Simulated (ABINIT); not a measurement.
# A GW chain in ABINIT: RbH (Fm-3m)

Wanted: ground state, empty states, screening and self-energy for RbH (Fm-3m).

Calculated with ABINIT 10.8.3; LDA and many-body steps on it, plane waves.

The database entry behind the starting cell differs from later determinations by our own check (0.1 to 0.3 % short, probably kX units), so it need not match the best structure at ambient conditions.

## Step 1: The starting structure

The structure is cubic, space group Fm-3m (No. 225). The conventional cell has a = 6.037 Å, b = 6.037 Å, c = 6.037 Å, α = 90.00°, β = 90.00°, γ = 90.00°. Nearest to Rb lie 6 H at 3.02 Å. Nearest to H lie 6 Rb at 3.02 Å. Farther neighbours are not listed.

The cell and positions come from the Crystallography Open Database and are kept as given unless a step says otherwise.

## Step 2: Ground state

This step: ABINIT 10.8.3; DFT, LDA, plane waves, norm-conserving pseudopotentials.

The ground-state density comes first.

The input, run.abi:

```
acell 3*1.0 Angstrom
rprim 
  0.000000000000 3.018500000000 3.018500000000
  3.018500000000 0.000000000000 3.018500000000
  3.018500000000 3.018500000000 0.000000000000
ntypat 2
znucl 37 1
natom 2
typat 1 2
xred 
  0.000000000000 0.000000000000 0.000000000000
  0.500000000000 0.500000000000 0.500000000000
pp_dirpath "pseudos"
pseudos "Rb.upf, H.upf"
ecut 31
ngkpt 6 6 6
nshiftk 1
shiftk 0 0 0
kptopt 1
chksymbreak 0
nband 10
occopt 1
tolvrs 1e-10
nstep 60
prtwf 0
optforces 0
optstress 0
indata_prefix "in"
outdata_prefix "out"
tmpdata_prefix "tmp"
```

The run is started by

```
> OMP_NUM_THREADS=1 mpirun -n 4 abinit run.abi > log
```

Numbers of over 12 decimals in the logs are rounded to 6 here.

Log:

```text
.Version 10.8.3 of ABINIT. v10.8.2 released Aug 2026.

 Symmetries : space group Fm -3 m (#225); Bravais cF (face-center cubic)
================================================================================
 Values of the parameters that define the memory need of the present run
     intxc =       0    ionmov =       0      iscf =       7    lmnmax =       6
     lnmax =       6     mgfft =      45  mpssoang =       3    mqgrid =    3001
     natom =       2  nloc_mem =       1    nspden =       1   nspinor =       1
    nsppol =       1      nsym =      48    n1xccc =    2501    ntypat =       2
    occopt =       1   xclevel =       1
-    mband =          10        mffmem =           1         mkmem =           4
       mpw =        3076          nfft =       91125          nkpt =          16
================================================================================
  Rough estimation (10% accuracy) of disk space for files :
================================================================================

--------------------------------------------------------------------------------
------------- Echo of variables that govern the present computation ------------
--------------------------------------------------------------------------------
 -outvars: echo values of preprocessed input variables --------
            acell      1.8897261259E+00  1.8897261259E+00  1.8897261259E+00 Bohr

      chksymbreak           0
             ecut      3.10000000E+01 Hartree
-          fftalg         312

              ixc       -1012
              kpt      0.00000000E+00  0.00000000E+00  0.00000000E+00
                       1.66666667E-01  0.00000000E+00  0.00000000E+00
                       3.33333333E-01  0.00000000E+00  0.00000000E+00
                       5.00000000E-01  0.00000000E+00  0.00000000E+00
                       1.66666667E-01  1.66666667E-01  0.00000000E+00
                       3.33333333E-01  1.66666667E-01  0.00000000E+00
                       5.00000000E-01  1.66666667E-01  0.00000000E+00
                      -3.33333333E-01  1.66666667E-01  0.00000000E+00
                      -1.66666667E-01  1.66666667E-01  0.00000000E+00
   [... 5 further rows ...]
                      -3.33333333E-01  3.33333333E-01  1.66666667E-01
                      -3.33333333E-01  5.00000000E-01  1.66666667E-01
         kptrlatt        6    0    0      0    6    0      0    0    6
          kptrlen      4.84012186E+01
P           mkmem           4
            natom           2
            nband          10
            ngfft          45      45      45
             nkpt          16
            nstep          60
             nsym          48
           ntypat           2
              occ      2.000000  2.000000  2.000000  2.000000  2.000000  0.000000
                       0.000000  0.000000  0.000000  0.000000
        optforces           0
        optstress           0
            prtwf           0
            rprim      0.0000000000E+00  3.0185000000E+00  3.0185000000E+00
[...]
spgroup         225

           tolvrs      1.00000000E-10

             xred      0.0000000000E+00  0.0000000000E+00  0.0000000000E+00
[...]
znucl       37.00000    1.00000

================================================================================

 chkinp: Checking input parameters for consistency.

================================================================================
== DATASET  1 ==================================================================
-   mpi_nproc: 4, omp_nthreads: 1 (-1 if OMP is not activated)

--- !DatasetInfo
iteration_state: {dtset: 1, }
dimensions: {natom: 2, nkpt: 16, mband: 10, nsppol: 1, nspinor: 1, nspden: 1, mpw: 3076, }
cutoff_energies: {ecut:  31.0, pawecutdg:  -1.0, }
electrons: {nelect:   1.00000000E+01, charge:   0.00000000E+00, occopt:   1.00000000E+00, tsmear:   1.00000000E-02, }

 Real(R)+Recip(G) space primitive vectors, cartesian coordinates (Bohr,Bohr^-1):
 R(1)=  0.0000000  5.7041383  5.7041383  G(1)= -0.0876557  0.0876557  0.0876557
 R(2)=  5.7041383  0.0000000  5.7041383  G(2)=  0.0876557 -0.0876557  0.0876557
 R(3)=  5.7041383  5.7041383  0.0000000  G(3)=  0.0876557  0.0876557 -0.0876557
 Unit cell volume ucvol=  3.7119331E+02 bohr^3
 Angles (23,13,12)=  6.00000000E+01  6.00000000E+01  6.00000000E+01 degrees

 getcut: wavevector=  0.0000  0.0000  0.0000  ngfft=  45  45  45
         ecut(hartree)=     31.000   => boxcut(ratio)=   2.17621

--- Pseudopotential description ------------------------------------------------
- Rb Generated using ONCVPSP code by D. R. Hamann
- 37.00000   9.00000  180309                  znucl, zion, pspdat
12 -1012 2 -1 2226                            pspcod,pspxc,lmax,lloc,mmax
     nproj     2     2     2
  pspatm : epsatm=   34.43095479
         --- l  ekb(1:nproj) -->
[...]
pspatm: atomic psp has been read  and splines computed

- H Generated using ONCVPSP code by D. R. Hamann
-  1.00000   1.00000  180309                  znucl, zion, pspdat
12 -1012 1 -1 1180                            pspcod,pspxc,lmax,lloc,mmax
     nproj     2     1     0
  pspatm : epsatm=    0.35439867
         --- l  ekb(1:nproj) -->
             0   -1.665338   -0.519510
             1   -0.275071
 pspatm: atomic psp has been read  and splines computed

   3.47853535E+02                                ecore*ucvol(ha*bohr**3)
--------------------------------------------------------------------------------

_setup2: Arith. and geom. avg. npw (full set) are    3060.986    3060.971

================================================================================

--- !BeginCycle
iteration_state: {dtset: 1, }
solver: {iscf: 7, nstep: 60, nline: 4, wfoptalg: 0, }
tolerances: {tolvrs: 1.00E-10, }

     iter   Etot(hartree)      deltaE(h)  residm     vres2
 ETOT  1  -27.669503584861    -2.767E+01 5.615E-02 1.836E+02
 ETOT  2  -27.695580894788    -2.608E-02 1.393E-03 1.113E+00
 ETOT  3  -27.695826677725    -2.458E-04 3.842E-04 3.076E-01
 ETOT  4  -27.695845128076    -1.845E-05 1.311E-04 5.161E-04
 ETOT  5  -27.695845149975    -2.190E-08 7.291E-05 8.949E-05
 ETOT  6  -27.695845156260    -6.285E-09 3.107E-05 1.949E-06
 ETOT  7  -27.695845156304    -4.411E-11 2.389E-05 2.950E-07
 ETOT  8  -27.695845156321    -1.642E-11 1.100E-05 2.323E-10
 ETOT  9  -27.695845156319     1.315E-12 8.053E-06 2.023E-12

 At SCF step    9       vres2   =  2.02E-12 < tolvrs=  1.00E-10 =>converged.

--- !ResultsGS
iteration_state: {dtset: 1, }
comment   : Summary of ground state results
lattice_vectors:
- [  0.0000000,   5.7041383,   5.7041383, ]
- [  5.7041383,   0.0000000,   5.7041383, ]
- [  5.7041383,   5.7041383,   0.0000000, ]
lattice_lengths: [   8.06687,    8.06687,    8.06687, ]
lattice_angles: [ 60.000,  60.000,  60.000, ] # degrees, (23, 13, 12)
lattice_volume:   3.7119331E+02
convergence: {deltae:  1.315E-12, res2:  2.023E-12, residm:  8.053E-06, diffor:  0.000E+00, }
etotal    :  -2.76958452E+01
entropy   :   0.00000000E+00
fermie    :  -2.02276083E-02
cartesian_stress_tensor: null
pressure_GPa: null
xred      :
- [  0.0000E+00,   0.0000E+00,   0.0000E+00, Rb]
- [  5.0000E-01,   5.0000E-01,   5.0000E-01,  H]
cartesian_forces: null
force_length_stats: {min: null, max: null, mean: null, }

 Integrated electronic density in atomic spheres:
 ------------------------------------------------
 Atom  Sphere_radius  Integrated_density
    1        2.00000          6.01092722
    2        2.00000          1.08745979
================================================================================

 ----iterations are completed or convergence reached----

 Mean square residual over all n,k,spin=   54.135E-09; max=  80.528E-07
 reduced coordinates (array xred) for    2 atoms
       0.000000000000      0.000000000000      0.000000000000
       0.500000000000      0.500000000000      0.500000000000
 rms dE/dt=  0.0000E+00; max dE/dt=  0.0000E+00; dE/dt below (all hartree)
    1       0.000000000000      0.000000000000      0.000000000000
    2       0.000000000000      0.000000000000      0.000000000000

 cartesian coordinates (angstrom) at end:
    1      0.000000     0.000000     0.000000
    2      3.018500     3.018500     3.018500
 length scales=  1.889726125908  1.889726125908  1.889726125908 bohr
              =  1.000000000000  1.000000000000  1.000000000000 angstroms
 prteigrs : about to open file out_EIG
 Fermi (or HOMO) energy (hartree) =  -0.02023   Average Vxc (hartree)=  -0.27963
 Eigenvalues (hartree) for nkpt=  16  k points:
 kpt#   1, nband= 10, wtk=  0.00463, kpt=  0.0000  0.0000  0.0000 (reduced coord)
  -0.98069   -0.38849   -0.38849   -0.38849   -0.09378    0.22017    0.22210    0.22210
   0.22210    0.29067
 prteigrs : prtvol=0 or 1, do not print more k-points.

--- !EnergyTerms
iteration_state     : {dtset: 1, }
comment             : Components of total free energy in Hartree
kinetic             :  7.76179790735033E+00
hartree             :  5.18620484812822E+00
xc                  : -7.34362867565809E+00
Ewald energy        : -1.73371445621375E+01
psp_core            :  9.37122321212421E-01
local_psp           : -1.56243138633682E+01
non_local_psp       : -1.27588313184653E+00
total_energy        : -2.76958451563193E+01
total_energy_eV     : -7.53642339957488E+02
band_energy         : -4.41867222934732E+00

== END DATASET(S) ==============================================================
================================================================================

 -outvars: echo values of variables after computation  --------
           etotal     -2.7695845156E+01
            nband          10
             nkpt          16
          spgroup         225
 [... the other variables as echoed above ...]

 Calculation completed.
```

Elapsed: 7.3 s, on 4 MPI ranks of Arm Neoverse V1, shared host; peak memory 0.32 GiB; 28 s of CPU time.

Numbers from this step:

| Item | Value |
| --- | --- |
| total energy | -753.6423 eV |
| gap | 2.536 eV |
| k of the valence top | 0.5, 0, 0 |
| k of the conduction bottom | 0.5, 0, 0 |
| least direct gap | 2.536 eV |

The gap is direct, at (0.500, 0.000, 0.000).

(Part 1 of 3 ends here.)

[Paths, hosts, dates, memory and timing lines, banners, echoed tables and standing remarks are left out of the program output.]

[Logs are printed without paths, hosts, clocks, repeated set-up lines and the standing remarks that a program may print on its own settings, such as how far it seeks lower states.]

[Runs of the session that timed out or met a known fault of the program may be left out.]

[Hosts, paths, dates, database ids (printed as entryN), source tags and the programs' standing remarks are cut or masked in the printed files.]

[G0W0 gaps are taken among the corrected bands and points alone; a level outside them can change the order at an edge.]

[Where the unnamed code stands beside ABINIT at settings called matched, ABINIT's density can come from a denser mesh and the files from another edition; pairs whose starting gaps differed by over 0.03 eV were left out, so agreement reads better than it is.]
